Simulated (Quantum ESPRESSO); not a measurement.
# Collinear magnetic orders of Rb2CoF4 with Quantum ESPRESSO, part 2 of 3

Wanted: the moments of Rb2CoF4 and the energy of each order that was tried.

Quantum ESPRESSO 7.5; PBE with U = 3.5 eV on Co d (ortho-atomic projectors); plane waves with GBRV 1.5 PBE potentials, no spin-orbit coupling.

So far, absolute magnetization (μB): step 2 (run 1, typed as ferro +) 3.03.

## 3. Start 2: antiferro q=(0,0,1/2) +−

The cell is doubled to 14 atoms to hold this order. The wavevector q is in fractions of the reciprocal vectors of the crystal's primitive cell, as the cells of these inputs are built from it; moments change sign between cells as cos(2π q·R).

Input file pw.in:

```
&CONTROL
  calculation = 'scf'
  prefix = 'pwscf'
  outdir = './tmp'
  pseudo_dir = './pseudo'
  disk_io = 'nowf'
/
&SYSTEM
  ibrav = 0
  celldm(1) = 8
  nat = 14
  ntyp = 4
  ecutwfc = 40
  ecutrho = 280
  nbnd = 81
  occupations = 'smearing'
  smearing = 'fd'
  degauss = 0.00367493
  nspin = 2
  starting_magnetization(1) = 0
  starting_magnetization(2) = 0.1765
  starting_magnetization(3) = -0.1765
  starting_magnetization(4) = 0
/
&ELECTRONS
  conv_thr = 2.8d-08
  electron_maxstep = 150
  mixing_beta = 0.3
/
ATOMIC_SPECIES
Rb     85.4678 rb_pbe_v1.uspp.F.UPF
Co1    58.9332 co_pbe_v1.2.uspp.F.UPF
Co2    58.9332 co_pbe_v1.2.uspp.F.UPF
F      18.9984 f_pbe_v1.4.uspp.F.UPF
CELL_PARAMETERS alat
  -0.4964941225486    0.4964941225486    1.6390934022270
   0.4964941225486   -0.4964941225486    1.6390934022270
   0.9929882450972    0.9929882450972   -3.2781868044540
ATOMIC_POSITIONS crystal
Rb      0.6452460000    0.6452460000    0.0000000000
Rb      0.6452460000    0.6452460000    0.5000000000
Rb      0.3547540000    0.3547540000    0.0000000000
Rb      0.3547540000    0.3547540000    0.5000000000
Co1     0.0000000000    0.0000000000    0.0000000000
Co2     0.0000000000    0.0000000000    0.5000000000
F       0.0000000000    0.5000000000    0.2500000000
F       0.0000000000    0.5000000000    0.7500000000
F       0.5000000000    0.0000000000    0.2500000000
F       0.5000000000    0.0000000000    0.7500000000
F       0.8532900000    0.8532900000    0.0000000000
F       0.8532900000    0.8532900000    0.5000000000
F       0.1467100000    0.1467100000    0.0000000000
F       0.1467100000    0.1467100000    0.5000000000
K_POINTS automatic
8 8 4 0 0 0
HUBBARD {ortho-atomic}
U Co1-3d 3.5000
U Co2-3d 3.5000
```

Run with:

```
OMP_NUM_THREADS=1 mpirun -n 4 pw.x -nk 4 -in pw.in > pw.out
```

Output:

```text
[banner, memory and clock lines left out]
Program PWSCF v.7.5 starts

     Message from routine setup:
     using ibrav=0 with symmetry is DISCOURAGED, use correct ibrav instead

     bravais-lattice index     =            0
     lattice parameter (alat)  =       8.0000  a.u.
     unit-cell volume          =    1654.9767 (a.u.)^3
     number of atoms/cell      =           14
     number of atomic types    =            4
     number of electrons       =       126.00
     number of Kohn-Sham states=           81
     kinetic-energy cutoff     =      40.0000  Ry
     charge density cutoff     =     280.0000  Ry
     scf convergence threshold =      2.8E-08
     mixing beta               =       0.3000
     number of iterations used =            8  plain     mixing
     Exchange-correlation=  SLA  PW   PBX  PBC
                           (   1   4   3   4   0   0   0)
     Hubbard projectors: ortho-atomic
     Hubbard parameters of DFT+U (Dudarev formulation) in eV:
     U(Co1-3d) =  3.5000
     U(Co2-3d) =  3.5000

     Internal variables: lda_plus_u =T, lda_plus_u_kind = 0

     Internal variables: orbital_resolved =F, hub_pot_fix =F, apply_U = F

     celldm(1)=   8.000000  celldm(2)=   0.000000  celldm(3)=   0.000000
     celldm(4)=   0.000000  celldm(5)=   0.000000  celldm(6)=   0.000000

     crystal axes: (cart. coord. in units of alat)
               a(1) = (  -0.496494   0.496494   1.639093 )
               a(2) = (   0.496494  -0.496494   1.639093 )
               a(3) = (   0.992988   0.992988  -3.278187 )

     reciprocal axes: (cart. coord. in units 2 pi/alat)
               b(1) = ( -0.000000  1.007061  0.305047 )
               b(2) = (  1.007061 -0.000000  0.305047 )
               b(3) = (  0.503531  0.503531  0.000000 )

     PseudoPot. # 1 for Rb read from file:
     rb_pbe_v1.uspp.F.UPF
     Pseudo is Ultrasoft + core correction, Zval =  9.0

     PseudoPot. # 2 for Co read from file:
     co_pbe_v1.2.uspp.F.UPF
     Pseudo is Ultrasoft + core correction, Zval = 17.0

     PseudoPot. # 3 for Co read from file:
     co_pbe_v1.2.uspp.F.UPF
     Pseudo is Ultrasoft + core correction, Zval = 17.0

     PseudoPot. # 4 for F  read from file:
     f_pbe_v1.4.uspp.F.UPF
     Pseudo is Ultrasoft, Zval =  7.0

     atomic species   valence    mass     pseudopotential
     Rb                9.00    85.46780     Rb( 1.00)
     Co1              17.00    58.93320     Co( 1.00)
     Co2              17.00    58.93320     Co( 1.00)
     F                 7.00    18.99840     F ( 1.00)

     Starting magnetic structure
     atomic species   magnetization
     Rb              0.000
     Co1             0.176
     Co2            -0.176
     F               0.000

      8 Sym. Ops., with inversion, found

   Cartesian axes

     site n.     atom                  positions (alat units)
         1        Rb     tau(   1) = (  -0.0000000   0.0000000   2.1152369  )
         2        Rb     tau(   2) = (   0.4964941   0.4964941   0.4761435  )
         3        Rb     tau(   3) = (  -0.0000000   0.0000000   1.1629499  )
         4        Rb     tau(   4) = (   0.4964941   0.4964941  -0.4761435  )
         5        Co1    tau(   5) = (   0.0000000   0.0000000   0.0000000  )
         6        Co2    tau(   6) = (   0.4964941   0.4964941  -1.6390934  )
         7        F      tau(   7) = (   0.4964941   0.0000000   0.0000000  )
         8        F      tau(   8) = (   0.9929882   0.4964941  -1.6390934  )
         9        F      tau(   9) = (   0.0000000   0.4964941   0.0000000  )
        10        F      tau(  10) = (   0.4964941   0.9929882  -1.6390934  )
        11        F      tau(  11) = (  -0.0000000   0.0000000   2.7972440  )
        12        F      tau(  12) = (   0.4964941   0.4964941   1.1581506  )
        13        F      tau(  13) = (  -0.0000000   0.0000000   0.4809428  )
        14        F      tau(  14) = (   0.4964941   0.4964941  -1.1581506  )

     number of k points=    55  Fermi-Dirac smearing, width (Ry)=  0.0037
                       cart. coord. in units 2pi/alat
        k(    1) = (   0.0000000   0.0000000   0.0000000), wk =   0.0039062
        k(    2) = (   0.1258827   0.1258827   0.0000000), wk =   0.0078125
        k(    3) = (  -0.2517653  -0.2517653   0.0000000), wk =   0.0039062
        k(    4) = (   0.1258827  -0.0000000   0.0381308), wk =   0.0312500
        k(    5) = (   0.2517653   0.1258827   0.0381308), wk =   0.0312500
        [... 50 further k-points ...]

     Dense  grid:   130899 G-vectors     FFT dimensions: (  75,  75, 160)

     Smooth grid:    56595 G-vectors     FFT dimensions: (  60,  60, 120)

     Check: negative core charge=   -0.000011
     Generating pointlists ...
     new r_m :   0.2813 (alat units)  2.2506 (a.u.) for type    1
     new r_m :   0.1984 (alat units)  1.5871 (a.u.) for type    2
     new r_m :   0.1984 (alat units)  1.5871 (a.u.) for type    3
     new r_m :   0.1984 (alat units)  1.5871 (a.u.) for type    4

     Initial potential from superposition of free atoms

     starting charge     121.9780, renormalised to     126.0000

     negative rho (up, down):  1.484E-01 1.484E-01

     STARTING HUBBARD OCCUPATIONS:

     =================== HUBBARD OCCUPATIONS ===================
     ------------------------ ATOM    5 ------------------------
     Tr[ns(  5)] (up, down, total) =   5.00000  2.00000  7.00000
     Atomic magnetic moment for atom   5 =   3.00000
     [... lines left out ...]
     ------------------------ ATOM    6 ------------------------
     Tr[ns(  6)] (up, down, total) =   2.00000  5.00000  7.00000
     Atomic magnetic moment for atom   6 =  -3.00000
     [... lines left out ...]
     Number of occupied Hubbard levels =   14.0000

     Atomic wfc used for Hubbard projectors are orthogonalized

     Starting wfcs are   98 randomized atomic wfcs

     Self-consistent Calculation

     iteration #  1     ecut=    40.00 Ry     beta= 0.30
     Davidson diagonalization with overlap
     ethr =  1.00E-02,  avg # of iterations =  2.2

     =================== HUBBARD OCCUPATIONS ===================
     ------------------------ ATOM    5 ------------------------
     Tr[ns(  5)] (up, down, total) =   4.86497  0.17926  5.04423
     Atomic magnetic moment for atom   5 =   4.68571
     [... lines left out ...]
     ------------------------ ATOM    6 ------------------------
     Tr[ns(  6)] (up, down, total) =   0.17926  4.86499  5.04425
     Atomic magnetic moment for atom   6 =  -4.68573
     [... lines left out ...]
     Number of occupied Hubbard levels =   10.0885

     negative rho (up, down):  1.459E-01 1.459E-01

     total energy              =   -1194.90047176 Ry
     estimated scf accuracy    <      12.57778053 Ry

     total magnetization       =     0.00 Bohr mag/cell
     absolute magnetization    =     9.71 Bohr mag/cell

     iteration #  2     ecut=    40.00 Ry     beta= 0.30
     Davidson diagonalization with overlap
     ethr =  9.98E-03,  avg # of iterations =  3.0

     negative rho (up, down):  1.452E-01 1.452E-01

     total energy              =   -1196.16941111 Ry
     estimated scf accuracy    <      26.97003734 Ry

     total magnetization       =    -0.00 Bohr mag/cell
     absolute magnetization    =     2.30 Bohr mag/cell

     [... further iterations left out ...]

     iteration # 25     ecut=    40.00 Ry     beta= 0.30
     Davidson diagonalization with overlap
     ethr =  1.54E-10,  avg # of iterations =  1.0

     negative rho (up, down):  1.449E-01 1.449E-01

     total energy              =   -1199.47304499 Ry
     estimated scf accuracy    <       0.00000006 Ry

     total magnetization       =    -0.00 Bohr mag/cell
     absolute magnetization    =     5.86 Bohr mag/cell

     iteration # 26     ecut=    40.00 Ry     beta= 0.30
     Davidson diagonalization with overlap
     ethr =  4.70E-11,  avg # of iterations =  1.5

     negative rho (up, down):  1.449E-01 1.449E-01

     Magnetic moment per site  (integrated on atomic sphere of radius R)
     atom   1 (R=0.281)  charge=  7.2011  magn=  0.0005
     atom   2 (R=0.281)  charge=  7.2011  magn= -0.0005
     atom   3 (R=0.281)  charge=  7.2011  magn=  0.0005
     atom   4 (R=0.281)  charge=  7.2011  magn= -0.0005
     atom   5 (R=0.198)  charge= 14.3621  magn=  2.5927
     atom   6 (R=0.198)  charge= 14.3622  magn= -2.5926
     atom   7 (R=0.198)  charge=  6.5700  magn=  0.0000
     atom   8 (R=0.198)  charge=  6.5700  magn=  0.0000
     atom   9 (R=0.198)  charge=  6.5700  magn=  0.0000
     atom  10 (R=0.198)  charge=  6.5700  magn=  0.0000
     atom  11 (R=0.198)  charge=  6.5511  magn=  0.0466
     atom  12 (R=0.198)  charge=  6.5511  magn= -0.0466
     atom  13 (R=0.198)  charge=  6.5511  magn=  0.0466
     atom  14 (R=0.198)  charge=  6.5511  magn= -0.0466

     End of self-consistent calculation

     =================== HUBBARD OCCUPATIONS ===================
     ------------------------ ATOM    5 ------------------------
     Tr[ns(  5)] (up, down, total) =   4.98427  2.24859  7.23286
     Atomic magnetic moment for atom   5 =   2.73568
     [... lines left out ...]
     ------------------------ ATOM    6 ------------------------
     Tr[ns(  6)] (up, down, total) =   2.24875  4.98427  7.23302
     Atomic magnetic moment for atom   6 =  -2.73553
     [... lines left out ...]
     Number of occupied Hubbard levels =   14.4659

     Number of k-points >= 100: set verbosity='high' to print the bands.

     the Fermi energy is     6.0747 ev

!    total energy              =   -1199.47304500 Ry
     estimated scf accuracy    <       0.00000002 Ry
     smearing contrib. (-TS)   =      -0.01017409 Ry
     internal energy E=F+TS    =   -1199.46287091 Ry

     The total energy is F=E-TS. E is the sum of the following terms:
     one-electron contribution =    -960.92563597 Ry
     hartree contribution      =     539.45972129 Ry
     xc contribution           =    -193.17959557 Ry
     ewald contribution        =    -584.99671383 Ry
     Hubbard energy            =       0.17935317 Ry

     total magnetization       =     0.00 Bohr mag/cell
     absolute magnetization    =     5.86 Bohr mag/cell

     convergence has been achieved in  26 iterations
```

The job ended after 28 min (4 MPI ranks of Arm Neoverse V1, shared host; peak memory 2.6 GiB).

Spin moment in the atom's sphere by atom:

```
atom  spin moment in the atom's sphere (μB)
 Rb1                                   0.00
 Rb2                                   0.00
 Rb3                                   0.00
 Rb4                                   0.00
 Co5                                   2.59
 Co6                                  -2.59
  F7                                   0.00
  F8                                   0.00
  F9                                   0.00
 F10                                   0.00
 F11                                   0.05
 F12                                  -0.05
 F13                                   0.05
 F14                                  -0.05
```

Read from the output:

```
smearing term TS       : 0.1384 eV
magnetization          : 0 μB
absolute magnetization : 5.856 μB
final state            : antiferromagnetic
```

[end of part 2 of 3]

[Logs and program files are shortened in this print: banners, set-up blocks, solver, clock and traceback lines can be left out without a mark of their own.]

[Logs are printed without paths, hosts, clocks, repeated set-up lines and the standing remarks that a program may print on its own settings, such as how far it seeks lower states.]

[Hosts, paths, dates, database ids (printed as entryN), source tags and the programs' standing remarks are cut or masked in the printed files.]

[Where a cell is said to come from a database of computed structures, the database is the Materials Project.]
